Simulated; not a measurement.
## Br_i (4-fold void) (0) in a 72-atom cell of BaBr2 (Pnma)

One charge state (0) of a self-interstitial in BaBr2 (Pnma), run in a cell of 72 host atoms with 1 Br put in.

Method: plane-wave PAW DFT, PBEsol; relaxation and single points of a defect supercell.

### Step 1. Starting point

The cell holds 73 atoms: 24 Ba and 49 Br. Its edges and angles: a = 16.302 Å, b = 14.718 Å, c = 9.828 Å, α = 90.0°, β = 90.0°, γ = 90.0°. It derives from BaBr2 (space group Pnma). Nearest the centre at fractional (0.029, 0.250, 0.128): Br73 at 0.00 Å, Ba38 at 2.49 Å, Br17 at 2.50 Å, Br5 at 2.50 Å, Br9 at 2.50 Å, Ba4 at 2.96 Å, Br42 at 3.01 Å, Br47 at 3.38 Å.

Known beforehand: the electronic dielectric constant, (3.83, 3.85, 3.88), and the static one, (11.30, 10.17, 11.19), from a response run on this crystal (DFPT, PBEsol) at that run's own cell.

The cell's shortest repeat is 9.8 Å.

Spin is on, and the cell's moment is fixed at 1 μB.

### Step 2. Geometry, PBEsol

Random displacements of about 0.05 Å break the site symmetry at the start, so that the relaxation can reach a distorted minimum if there is one. Forces are taken at one point at (¼, ¼, ¼). The electron count is odd, so at least one spin is unpaired; this run locks the moment at 1 μB.

Input file q0_M1.relax/input.yaml:

```yaml
crystal:
  lattice:
    - [16.3017604, 0.0, 0.0]
    - [0.0, 14.71759611, 0.0]
    - [0.0, 0.0, 9.8277446]
  atoms:
    - { symbol: Ba, position: [0.12374209, 0.08333333, 0.88239027] }
    - { symbol: Ba, position: [0.37625791, 0.25, 0.11760973] }
    - { symbol: Ba, position: [0.37374209, 0.08333333, 0.61760973] }
    - { symbol: Ba, position: [0.12625791, 0.25, 0.38239027] }
    - { symbol: Br, position: [0.01393874, 0.08333333, 0.16917777] }
    - { symbol: Br, position: [0.48606126, 0.25, 0.83082223] }
    - { symbol: Br, position: [0.26393874, 0.08333333, 0.33082223] }
    - { symbol: Br, position: [0.23606126, 0.25, 0.66917777] }
    - { symbol: Br, position: [0.17851217, 0.25, 0.07022943] }
    - { symbol: Br, position: [0.32148783, 0.08333333, 0.92977057] }
    - { symbol: Br, position: [0.42851217, 0.25, 0.42977057] }
    - { symbol: Br, position: [0.07148783, 0.08333333, 0.57022943] }
    - { symbol: Ba, position: [0.12374209, 0.41666667, 0.88239027] }
    - { symbol: Ba, position: [0.37625791, 0.58333333, 0.11760973] }
    - { symbol: Ba, position: [0.37374209, 0.41666667, 0.61760973] }
    - { symbol: Ba, position: [0.12625791, 0.58333333, 0.38239027] }
    - { symbol: Br, position: [0.01393874, 0.41666667, 0.16917777] }
    - { symbol: Br, position: [0.48606126, 0.58333333, 0.83082223] }
    - { symbol: Br, position: [0.26393874, 0.41666667, 0.33082223] }
    - { symbol: Br, position: [0.23606126, 0.58333333, 0.66917777] }
    - { symbol: Br, position: [0.17851217, 0.58333333, 0.07022943] }
    - { symbol: Br, position: [0.32148783, 0.41666667, 0.92977057] }
    - { symbol: Br, position: [0.42851217, 0.58333333, 0.42977057] }
    - { symbol: Br, position: [0.07148783, 0.41666667, 0.57022943] }
    - { symbol: Ba, position: [0.12374209, 0.75, 0.88239027] }
    - { symbol: Ba, position: [0.37625791, 0.91666667, 0.11760973] }
    - { symbol: Ba, position: [0.37374209, 0.75, 0.61760973] }
    - { symbol: Ba, position: [0.12625791, 0.91666667, 0.38239027] }
    - { symbol: Br, position: [0.01393874, 0.75, 0.16917777] }
    - { symbol: Br, position: [0.48606126, 0.91666667, 0.83082223] }
    - { symbol: Br, position: [0.26393874, 0.75, 0.33082223] }
    - { symbol: Br, position: [0.23606126, 0.91666667, 0.66917777] }
    - { symbol: Br, position: [0.17851217, 0.91666667, 0.07022943] }
    - { symbol: Br, position: [0.32148783, 0.75, 0.92977057] }
    - { symbol: Br, position: [0.42851217, 0.91666667, 0.42977057] }
    - { symbol: Br, position: [0.07148783, 0.75, 0.57022943] }
    - { symbol: Ba, position: [0.62374209, 0.08333333, 0.88239027] }
    - { symbol: Ba, position: [0.87625791, 0.25, 0.11760973] }
    - { symbol: Ba, position: [0.87374209, 0.08333333, 0.61760973] }
    - { symbol: Ba, position: [0.62625791, 0.25, 0.38239027] }
    - { symbol: Br, position: [0.51393874, 0.08333333, 0.16917777] }
    - { symbol: Br, position: [0.98606126, 0.25, 0.83082223] }
    - { symbol: Br, position: [0.76393874, 0.08333333, 0.33082223] }
    - { symbol: Br, position: [0.73606126, 0.25, 0.66917777] }
    - { symbol: Br, position: [0.67851217, 0.25, 0.07022943] }
    - { symbol: Br, position: [0.82148783, 0.08333333, 0.92977057] }
    - { symbol: Br, position: [0.92851217, 0.25, 0.42977057] }
    - { symbol: Br, position: [0.57148783, 0.08333333, 0.57022943] }
    - { symbol: Ba, position: [0.62374209, 0.41666667, 0.88239027] }
    - { symbol: Ba, position: [0.87625791, 0.58333333, 0.11760973] }
    - { symbol: Ba, position: [0.87374209, 0.41666667, 0.61760973] }
    - { symbol: Ba, position: [0.62625791, 0.58333333, 0.38239027] }
    - { symbol: Br, position: [0.51393874, 0.41666667, 0.16917777] }
    - { symbol: Br, position: [0.98606126, 0.58333333, 0.83082223] }
    - { symbol: Br, position: [0.76393874, 0.41666667, 0.33082223] }
    - { symbol: Br, position: [0.73606126, 0.58333333, 0.66917777] }
    - { symbol: Br, position: [0.67851217, 0.58333333, 0.07022943] }
    - { symbol: Br, position: [0.82148783, 0.41666667, 0.92977057] }
    - { symbol: Br, position: [0.92851217, 0.58333333, 0.42977057] }
    - { symbol: Br, position: [0.57148783, 0.41666667, 0.57022943] }
    - { symbol: Ba, position: [0.62374209, 0.75, 0.88239027] }
    - { symbol: Ba, position: [0.87625791, 0.91666667, 0.11760973] }
    - { symbol: Ba, position: [0.87374209, 0.75, 0.61760973] }
    - { symbol: Ba, position: [0.62625791, 0.91666667, 0.38239027] }
    - { symbol: Br, position: [0.51393874, 0.75, 0.16917777] }
    - { symbol: Br, position: [0.98606126, 0.91666667, 0.83082223] }
    - { symbol: Br, position: [0.76393874, 0.75, 0.33082223] }
    - { symbol: Br, position: [0.73606126, 0.91666667, 0.66917777] }
    - { symbol: Br, position: [0.67851217, 0.91666667, 0.07022943] }
    - { symbol: Br, position: [0.82148783, 0.75, 0.92977057] }
    - { symbol: Br, position: [0.92851217, 0.91666667, 0.42977057] }
    - { symbol: Br, position: [0.57148783, 0.75, 0.57022943] }
    - { symbol: Br, position: [0.029095, 0.25, 0.128461] }
  host:
    repeats: [2, 3, 1]
    atoms:
      - { symbol: Ba, position: [0.24748418, 0.25, 0.88239027] }
      - { symbol: Ba, position: [0.75251582, 0.75, 0.11760973] }
      # ... 10 more atoms of the perfect host
basis:
  ecutwfc: 420
  xc_grid: 2
hamiltonian:
  xc: pbesol
  pseudopotentials: { kind: paw, paw: { folder: soft_1 }, xc_functional: pbe }
kpoints:
  mp_grid: { grid: [1, 1, 1], shift: [0.25, 0.25, 0.25] }
magnetization:
  spin_polarized: true
  initial_magnetization: 1
  spin_locking: { lock_magnetization: hard }
scf:
  occupations: { method: fixed }
  max_iter: 100
output:
  forces: true
  charged_corrections:
    epsilon: [3.83, 3.85, 3.88]
    static_epsilon: [11.3, 10.17, 11.19]
    defect_position: [0.029095, 0.25, 0.128461]
relax:
  f_tol: 0.02
  max_steps: 80
  random_displacement: { amplitude: 0.05, seed: 4084 }
checkpoint:
  write: "../q0_M1.relax.run"
  compress: false
  write_wavefunctions: true
  write_every: 100000
```

Started as:

```sh
$ dft run input.yaml --threads 4 --pin off --max-ram 15073MiB --backend cpu --events-out ev --progress --plain --runs-dir out
```

Numbers of over 12 decimals in the logs are rounded to 6 here.

The log of the run:

```text
[... repeated set-up lines and file paths are left out, and long positions are rounded to six places ...]
Engine: dft, aarch64-unknown-linux-gnu
Pseudopotentials: kind: paw
Pseudopotential: Ba, paw, valence charge 10, recommended cutoff 420 eV (normal), soft_1/Ba.paw
Pseudopotential: Br, paw, valence charge 7, recommended cutoff 420 eV (normal), soft_1/Br.paw
Functional definition: PBEsol
  exchange = pbesol_x
  correlation = pbesol_c
Crystal: 73 atoms, lattice volume = 2357.899 Å³
Basis set: ecut = 420 eV, 46151 PW (Γ), exchange–correlation on 240×200×144 points (8 copies of the dense FFT grid, shifted against one another)
Bands: 365, of which v1, the nominal top of the filled ones, is band 292 counted from 1 (291 counted from 0)
Symmetry: 1 space group operations
k-points: 1
Non-local potential: Ba, projectors of the file, l = 0: 3, l = 1: 2, l = 2: 2, l = 3: 2
Non-local potential: Br, projectors of the file, l = 0: 2, l = 1: 2, l = 2: 2
PAW form: soft (Blöchl's): semilocal exchange-correlation on the pseudo side does not see the compensation charge
PAW frozen core: Ba, regenerated for the run's functional, and the local potential with it (the file was generated under x = pbe(κ = 0.804, μ = 0.219515), c = pbe(β = 0.066725))
PAW frozen core: Br, regenerated for the run's functional, and the local potential with it (the file was generated under x = pbe(κ = 0.804, μ = 0.219515), c = pbe(β = 0.066725))
PAW one-centre angular grid: Ba, 194 points (default); XC on 64 Gauss nodes
PAW one-centre angular grid: Br, 110 points (default); XC on 64 Gauss nodes
Initial density: superposition of atomic densities (chi_scale 0.1, normalization cell, long waves kept (reshape's long-wave potential 0.22 eV rms))
Starting moments: Σ|m| = 1 μB on 73 of 73 sites
Initial wavefunctions: pseudopotential atomic-orbital guess
Functional: x = pbesol(κ = 0.804, μ = 0.123457), c = pbesol(β = 0.046)
SCF iter   1: F=—  HF=-274982.767877 eV  |F-HF|=—  |Δ(HF+E_count)|=         —  Δρ=1.85e-2 (↑1.85e-2 ↓1.85e-2)  dr2=9.77e1  dr2_m=5.31e-3  M=1.000 μB ∫|m|=1.004 μB  β_m=0.30  ethr=3.10e-3  ⟨swp⟩=7.0  Hψ=2454  notcnv=0  defer=138
preconditioner: auto → Resta (q_TF=auto, 2.161 Å⁻¹)  ε∞=3.5  [insulator: Δε(μ)=0.071 eV  Ē_g=11.094 eV  n_scr=410 (ndim 8)  ℏωp=17.7 eV  f_vac=0.000  ε∞_Penn≈3.5]
spin=Collinear: Resta preconditioning applied to the charge; magnetization (m = ρ↑ − ρ↓) channel mixes plain (no charge-response kernel on spin).
SCF iter   2: F=—  HF=-274962.307428 eV  |F-HF|=—  |Δ(HF+E_count)|=    2.05e1  Δρ=1.10e-2 (↑1.05e-2 ↓1.10e-2)  dr2=3.10e1  dr2_m=7.00e-2  M=1.000 μB ∫|m|=1.086 μB  β_m=0.48  ethr=3.10e-3  ⟨swp⟩=4.0  Hψ=1105  notcnv=0  defer=142
SCF iter   3: F=—  HF=-274950.981054 eV  |F-HF|=—  |Δ(HF+E_count)|=    1.13e1  Δρ=3.48e-3 (↑3.31e-3 ↓3.48e-3)  dr2=3.05e0  dr2_m=4.45e-3  M=1.000 μB ∫|m|=1.088 μB  β_m=0.58  ethr=3.10e-3  ⟨swp⟩=3.0  Hψ=1235  notcnv=0  defer=140
SCF iter   4: F=—  HF=-274949.964930 eV  |F-HF|=—  |Δ(HF+E_count)|=    1.02e0  Δρ=1.47e-3 (↑1.47e-3 ↓1.46e-3)  dr2=3.65e-1  dr2_m=3.07e-4  M=1.000 μB ∫|m|=1.096 μB  β_m=0.77  ethr=5.24e-4  ⟨swp⟩=4.0  Hψ=1049  notcnv=0  defer=143
SCF iter   5: F=—  HF=-274949.944181 eV  |F-HF|=—  |Δ(HF+E_count)|=   2.07e-2  Δρ=3.47e-4 (↑3.47e-4 ↓3.40e-4)  dr2=1.54e-2  dr2_m=6.96e-6  M=1.000 μB ∫|m|=1.077 μB  β_m=0.88  ethr=6.25e-5  ⟨swp⟩=4.5  Hψ=1232  notcnv=0  defer=143
SCF iter   6: F=—  HF=-274949.950507 eV  |F-HF|=—  |Δ(HF+E_count)|=   6.33e-3  Δρ=8.31e-5 (↑8.31e-5 ↓6.93e-5)  dr2=1.29e-3  dr2_m=7.98e-6  M=1.000 μB ∫|m|=1.076 μB  β_m=0.94  ethr=2.65e-6  ⟨swp⟩=2.0  Hψ=1133  notcnv=0  defer=143
SCF iter   7: F=—  HF=-274949.950354 eV  |F-HF|=—  |Δ(HF+E_count)|=   1.53e-4  Δρ=2.74e-5 (↑2.74e-5 ↓2.29e-5)  dr2=1.62e-4  dr2_m=2.52e-6  M=1.000 μB ∫|m|=1.076 μB  β_m=0.94  ethr=2.22e-7  ⟨swp⟩=2.5  Hψ=1267  notcnv=0  defer=143
SCF iter   8: F=—  HF=-274949.950374 eV  |F-HF|=—  |Δ(HF+E_count)|=   1.98e-5  Δρ=1.03e-5 (↑1.03e-5 ↓6.36e-6)  dr2=2.25e-5  dr2_m=3.25e-7  M=1.000 μB ∫|m|=1.076 μB  β_m=0.97  ethr=2.78e-8  ⟨swp⟩=2.5  Hψ=1130  notcnv=0  defer=143
SCF iter   9: F=-274949.950371 eV  HF=-274949.950373 eV  |F-HF|=2.45e-6  |Δ(HF+E_count)|=   6.31e-7  Δρ=3.30e-6 (↑3.30e-6 ↓2.54e-6)  dr2=3.05e-6  dr2_m=3.73e-8  M=1.000 μB ∫|m|=1.076 μB  ethr=1.72e-9  ⟨swp⟩=4.0  Hψ=2151  notcnv=0
SCF 1 converged in 9 iterations: F = -274949.950371 eV  dr2 = 3.05e-6
  greatest PAW one-centre occupation: 0.956 electrons in one spin orbital (limit 2), on the Ba atom at site 37 (counted from 0), in its partial waves of l = 0
relax step   1: F+E_penalty+E_count = -274949.95037060 eV  Δ(F+E_penalty+E_count) = +0.000e0 eV  max|allowed force component| = 6.282e0 eV/Å  Δτ_max = 0.0000 Å  (9 SCF iters, dr2 threshold 1.00e-5 eV, accepted)
[... the SCF cycles and remarks between the steps are left out from here to the last step ...]
relax step   2: F+E_penalty+E_count = -274952.08390772 eV  Δ(F+E_penalty+E_count) = -2.134e0 eV  max|allowed force component| = 2.700e0 eV/Å  Δτ_max = 0.1950 Å  (5 SCF iters, dr2 threshold 1.00e-4 eV, accepted)
relax step   3: F+E_penalty+E_count = -274953.45192729 eV  Δ(F+E_penalty+E_count) = -1.368e0 eV  max|allowed force component| = 7.411e-1 eV/Å  Δτ_max = 0.1969 Å  (5 SCF iters, dr2 threshold 1.00e-4 eV, accepted)
relax step   4: F+E_penalty+E_count = -274953.93249674 eV  Δ(F+E_penalty+E_count) = -4.806e-1 eV  max|allowed force component| = 2.450e-1 eV/Å  Δτ_max = 0.1835 Å  (6 SCF iters, dr2 threshold 4.14e-5 eV, accepted)
relax step   5: F+E_penalty+E_count = -274954.07708177 eV  Δ(F+E_penalty+E_count) = -1.446e-1 eV  max|allowed force component| = 1.571e-1 eV/Å  Δτ_max = 0.2000 Å  (6 SCF iters, dr2 threshold 4.52e-6 eV, accepted)
relax step   6: F+E_penalty+E_count = -274954.18178448 eV  Δ(F+E_penalty+E_count) = -1.047e-1 eV  max|allowed force component| = 9.249e-2 eV/Å  Δτ_max = 0.2000 Å  (7 SCF iters, dr2 threshold 2.70e-6 eV, accepted)
relax step   7: F+E_penalty+E_count = -274954.19147067 eV  Δ(F+E_penalty+E_count) = -9.686e-3 eV  max|allowed force component| = 7.486e-2 eV/Å  Δτ_max = 0.0579 Å  (6 SCF iters, dr2 threshold 2.97e-6 eV, accepted)
relax step   8: F+E_penalty+E_count = -274954.10648619 eV  Δ(F+E_penalty+E_count) = +8.498e-2 eV  max|allowed force component| = 4.109e-1 eV/Å  Δτ_max = 0.1550 Å  (7 SCF iters, dr2 threshold 1.94e-6 eV, rejected (line search))
relax step   9: F+E_penalty+E_count = -274954.19750801 eV  Δ(F+E_penalty+E_count) = -6.037e-3 eV  max|allowed force component| = 7.009e-2 eV/Å  Δτ_max = 0.0589 Å  (8 SCF iters, accepted)
relax step  10: F+E_penalty+E_count = -274954.19882401 eV  Δ(F+E_penalty+E_count) = -1.316e-3 eV  max|allowed force component| = 2.329e-2 eV/Å  Δτ_max = 0.0208 Å  (5 SCF iters, dr2 threshold 3.22e-6 eV, accepted)
SCF iter   1: F=—  HF=-274954.200552 eV  |F-HF|=—  |Δ(HF+E_count)|=         —  Δρ=8.59e-5 (↑8.11e-5 ↓8.59e-5)  dr2=1.86e-3  dr2_m=3.35e-6  M=1.000 μB ∫|m|=1.080 μB  β_m=0.30  ethr=1.48e-6  ⟨swp⟩=5.0  Hψ=1540  notcnv=0  defer=143
SCF iter   2: F=—  HF=-274954.200225 eV  |F-HF|=—  |Δ(HF+E_count)|=   3.27e-4  Δρ=5.60e-5 (↑5.26e-5 ↓5.60e-5)  dr2=7.36e-4  dr2_m=1.88e-6  M=1.000 μB ∫|m|=1.080 μB  β_m=0.55  ethr=3.19e-7  ⟨swp⟩=1.0  Hψ=780  notcnv=0  defer=143
SCF iter   3: F=—  HF=-274954.200001 eV  |F-HF|=—  |Δ(HF+E_count)|=   2.24e-4  Δρ=1.06e-5 (↑1.04e-5 ↓1.06e-5)  dr2=1.02e-5  dr2_m=1.39e-7  M=1.000 μB ∫|m|=1.080 μB  β_m=0.74  ethr=1.26e-7  ⟨swp⟩=2.0  Hψ=1031  notcnv=0  defer=136
SCF iter   4: F=—  HF=-274954.199282 eV  |F-HF|=—  |Δ(HF+E_count)|=   7.19e-4  Δρ=2.02e-6 (↑1.80e-6 ↓2.02e-6)  dr2=5.26e-7  dr2_m=6.53e-9  M=1.000 μB ∫|m|=1.080 μB  β_m=0.77  ethr=1.75e-9  ⟨swp⟩=2.0  Hψ=1165  notcnv=0  defer=136
iter 5 did not close the SCF: its close was put off for a magnetic moment that had not settled (scf_convergence_deferred on its scf_iter line)
SCF iter   5: F=-274954.199282 eV  HF=-274954.199282 eV  |F-HF|=6.93e-9  |Δ(HF+E_count)|=   7.69e-8  Δρ=7.29e-7 (↑5.44e-7 ↓7.29e-7)  dr2=6.35e-8  dr2_m=9.11e-10  M=1.000 μB ∫|m|=1.080 μB  β_m=0.79  ethr=1.72e-11  ⟨swp⟩=4.0  Hψ=2439  notcnv=0
SCF iter   6: F=-274954.199282 eV  HF=-274954.199282 eV  |F-HF|=9.90e-10  |Δ(HF+E_count)|=   1.76e-8  Δρ=2.88e-7 (↑2.10e-7 ↓2.88e-7)  dr2=8.23e-9  dr2_m=1.62e-10  M=1.000 μB ∫|m|=1.080 μB  ethr=1.09e-11  ⟨swp⟩=1.0  Hψ=1867  notcnv=0
SCF 11 converged in 6 iterations: F = -274954.199282 eV  dr2 = 8.23e-9
relax step  11: F+E_penalty+E_count = -274954.19928176 eV  Δ(F+E_penalty+E_count) = -4.578e-4 eV  max|allowed force component| = 1.702e-2 eV/Å  Δτ_max = 0.0066 Å  (6 SCF iters, accepted)
NSCF: frozen V_eff on 1 k-points
the band table was solved once a step of the walk had ended and its energy, with any forces and stress, was formed, with the checks that follow a solve (3487 applications of the Hamiltonian). They found nothing against the state; [...]
SCF converged after 6 iterations
Stability checked in part: among states of this total moment the steps that led to this state did not find it unstable. No probe was made; neither looks for a lower state of another moment (fixed_total_moment; see scf.lower_state_search)
Magnetization: 1.0000 μB (292.0000 up, 291.0000 down)
Absolute magnetization: 1.0656 μB (∫|ρ↑−ρ↓|, with the PAW one-centre terms)
Spin contamination: 0.0012 ħ² per cell (⟨S²⟩ above its minimum at these occupations)
Per-site moments (μB) at R_I (Å): [(-0.000172319, 1.330464), (-0.000100337, 1.283243), (1.5766563475847776e-5, 1.301584), [... 70 left out ...]
Free energy (F): -274954.199282 eV
Harris-Foulkes:  -274954.199282 eV  (|F-HF|=9.90e-10)
Internal energy: -274954.199282 eV  (E = F + TS)
E sigma→0 (E₀):  -274954.199282 eV
Fermi energy:    5.171632 (↑ 5.171632, ↓ 4.983170) eV
--- Per-component energies (eV) ---
  E_band       = -1777.705157
  E_kinetic    = 10315.837950
  E_local      = -15889.061406  (includes V_loc(G=0)·N_el)
  E_nonlocal   = 4808.724817
  E_hartree    = 4372.165042
  E_xc         = -14303.959082
  E_vxc        = -8466.451966  (∫ρ·V_xc dr)
  E_paw        = -233823.369148  (= ΣΔE_a)
  E_vpaw       = -1291.084487  (= ΣTr[D̂ρ^β])
  E_aug_tail   = -0.000121  (compensation charges beyond the density's cutoff)
  E_ewald      = -30442.693108
  E_core_change = 8.155775  (= ΣΔE_core)
  E_smearing   = -0.000000  (= −TS)
  E_closure    = 0.000000  (closes the sum)
  Σ components = -274954.199282   (vs F -274954.199282, Δ=0.00e0)
--- Forces (eV/Å), atoms counted from 1 ---
  atom   1  Ba     0.00025995    -0.00350949    -0.00054579
  atom   2  Ba    -0.00428022     0.00081886    -0.00310584
  [... 1 atom left out ...]
  atom   4  Ba     0.00277259     0.00011616     0.00365576
  atom   5  Br    -0.00008653     0.00144534     0.00007053
  [... 3 atoms left out ...]
  atom   9  Br     0.00621218    -0.00039935     0.00099110
  [... 3 atoms left out ...]
  atom  13  Ba     0.00052506     0.00425168    -0.00053285
  [... 3 atoms left out ...]
  atom  17  Br     0.00006048    -0.00345579    -0.00041235
  [... 20 atoms left out ...]
  atom  38  Ba     0.01231376     0.00043932    -0.00111364
  [... 3 atoms left out ...]
  atom  42  Br    -0.00277685    -0.00060150     0.00221875
  [... 4 atoms left out ...]
  atom  47  Br    -0.00065699    -0.00035402    -0.00361072
  [... 25 atoms left out ...]
  atom  73  Br    -0.01702466     0.00445331    -0.00092772
  max |Σ_I F_I| component: 3.22e-5 eV/Å
--- Band table (eV) ---
  k-point 0 ↑: bands = ["-21.2764", "-21.2722", "-21.2097", "-21.2067", [... 357 left out ...] "10.8618", "10.8871", "10.9050", "10.9282"]
  k-point 0 ↓: bands = ["-21.2765", "-21.2723", "-21.2097", "-21.2067", [... 357 left out ...] "10.8648", "10.8892", "10.9073", "10.9333"]
--- Relaxed structure (11 steps of the walk, 10 accepted, 0 SCFs on fresh bases) ---
  F+E_penalty+E_count = -274954.19928176 eV   max|allowed force component| = 1.702e-2 eV/Å
  atoms:
    - { symbol: Ba, position: [0.127921, 0.088874, 0.883743] }
    - { symbol: Ba, position: [0.399273, 0.249680, 0.096576] }
    [... 1 atom left out ...]
    - { symbol: Ba, position: [0.133425, 0.249622, 0.385701] }
    - { symbol: Br, position: [0.022667, 0.055460, 0.171477] }
    [... 3 atoms left out ...]
    - { symbol: Br, position: [0.208894, 0.249735, 0.074803] }
    [... 3 atoms left out ...]
    - { symbol: Ba, position: [0.128026, 0.410643, 0.883439] }
    [... 3 atoms left out ...]
    - { symbol: Br, position: [0.022829, 0.444711, 0.170684] }
    [... 20 atoms left out ...]
    - { symbol: Ba, position: [0.830703, 0.249635, 0.161768] }
    [... 3 atoms left out ...]
    - { symbol: Br, position: [0.990149, 0.249698, 0.783858] }
    [... 4 atoms left out ...]
    - { symbol: Br, position: [0.927498, 0.249723, 0.437326] }
    [... 25 atoms left out ...]
    - { symbol: Br, position: [0.015997, 0.250211, 0.120630] }
```

The job ended after 16 min (4 threads of Arm Neoverse V1, shared host; peak memory 8 GiB).

Relaxation path:

```
step  energy less that of the first step (eV)  largest force component (eV/Å)
   1                                   0.0000                          6.2820
   2                                  -2.1335                          2.7004
   3                                  -3.5016                          0.7411
   4                                  -3.9821                          0.2450
   5                                  -4.1267                          0.1571
   6                                  -4.2314                          0.0925
   7                                  -4.2411                          0.0749
   8                                  -4.1561                          0.4109
   9                                  -4.2471                          0.0701
  10                                  -4.2485                          0.0233
  11                                  -4.2489                          0.0170
```

Relaxation step 8 was tried and not accepted.

The atoms that moved most (Å, from the sites as typed, ahead of the random displacement, the mean shift of all atoms taken out):

```
atom      dx      dy      dz  length
Ba38  -0.736  -0.002   0.430   0.853
Br45  -0.535  -0.001   0.074   0.540
 Br9   0.502   0.000   0.041   0.503
Br42   0.073  -0.001  -0.465   0.471
Br17   0.151   0.416   0.011   0.443
 Ba2   0.381  -0.001  -0.210   0.436
 Br5   0.149  -0.406   0.019   0.433
Ba40  -0.162   0.000   0.231   0.282
```

The largest force component ends at 0.0170 eV/Å, within the tolerance of 0.02 eV/Å. The energy fell by 4.25 eV, counted from the randomly displaced start.

Neighbours of Br73 at the end:

```
atom  distance (Å)
Br17         2.907
 Br5         2.912
Ba38         3.048
 Br9         3.177
 Ba4         3.233
Br42         3.336
Br47         3.431
Ba13         3.787
 Ba1         3.793
```

(Continued in part 2 of 2.)

[Logs are printed without paths, hosts, clocks, repeated set-up lines and the standing remarks that a program may print on its own settings, such as how far it seeks lower states.]

[Hosts, paths, dates, database ids (printed as entryN), source tags and the programs' standing remarks are cut or masked in the printed files.]

[A defect's name tells the site on which it was built; relaxed atoms can leave that site.]

[For some hosts the program warned that the k-mesh of the response run may be too coarse for force constants and the static dielectric constant; such warnings are not shown here.]
